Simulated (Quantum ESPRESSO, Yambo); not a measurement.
Two runs on Mg2Si (Fm-3m).

Symmetry: Fm-3m, No. 225, cubic system. The conventional cell has a = 6.350 Å, b = 6.350 Å, c = 6.350 Å, α = 90.00°, β = 90.00°, γ = 90.00°. Nearest to Mg lie 4 Si at 2.75 Å. Si has 8 Mg at 2.75 Å nearest. Farther neighbours are not listed.

```
Mg Si
1.0
     0.00000    3.17500    3.17500
     3.17500    0.00000    3.17500
     3.17500    3.17500    0.00000
Mg Si
2 1
Cartesian
  1.5875 1.5875 1.5875
  4.7625 4.7625 4.7625
  0.0000 0.0000 0.0000
```

The cell and positions come from the Crystallography Open Database and are kept as given unless a step says otherwise.

The first (Yambo, G0W0 on PBE, norm-conserving files, 4×4×4 mesh, 246 bands, screening to 217.7 eV, Godby-Needs plasmon pole) moved the gap on the mesh from 0.20 eV to 0.67 eV.

What gap does the second give (Yambo, one-shot COHSEX on PBE, norm-conserving files, 4×4×4 mesh, 246 bands, screening to 217.7 eV, static)?

1.34 eV, that is +0.67 eV from the first. The static limit lacks the factor Z and usually overshoots.

In the one-shot COHSEX run levels were corrected at 2 k points alone, so a gap called «on the mesh» is the least over those, and an edge elsewhere would be missed.

The 4×4×4 mesh is coarse for this cell, which bears on the long-range parts of exchange and screening.

Wall times in the study that this comes from, which may hold more runs than are used here (PBE, Mg2Si, 3 atoms, cutoff 76 Ry), all on 4 MPI ranks of Arm Neoverse V2, shared host:

| program | run | k-mesh | bands | wall time |
| --- | --- | --- | --- | --- |
| Quantum ESPRESSO's pw.x | SCF | 6×6×6 | – | 5.6 s |
| Quantum ESPRESSO's pw.x | states at fixed density | 4×4×4 | 586 | 1.7 min |

Each time is that of one step. Some steps read the files of earlier runs, which need not all be listed here.

[Paths, hosts, dates, memory and timing lines, banners, echoed tables and standing remarks are left out of the program output.]

[Logs are printed without paths, hosts, clocks, repeated set-up lines and the standing remarks that a program may print on its own settings, such as how far it seeks lower states.]

[Runs of the session that timed out or met a known fault of the program may be left out.]

[Hosts, paths, dates, database ids (printed as entryN), source tags and the programs' standing remarks are cut or masked in the printed files.]

[This study's Quantum ESPRESSO runs used version 7.5.]
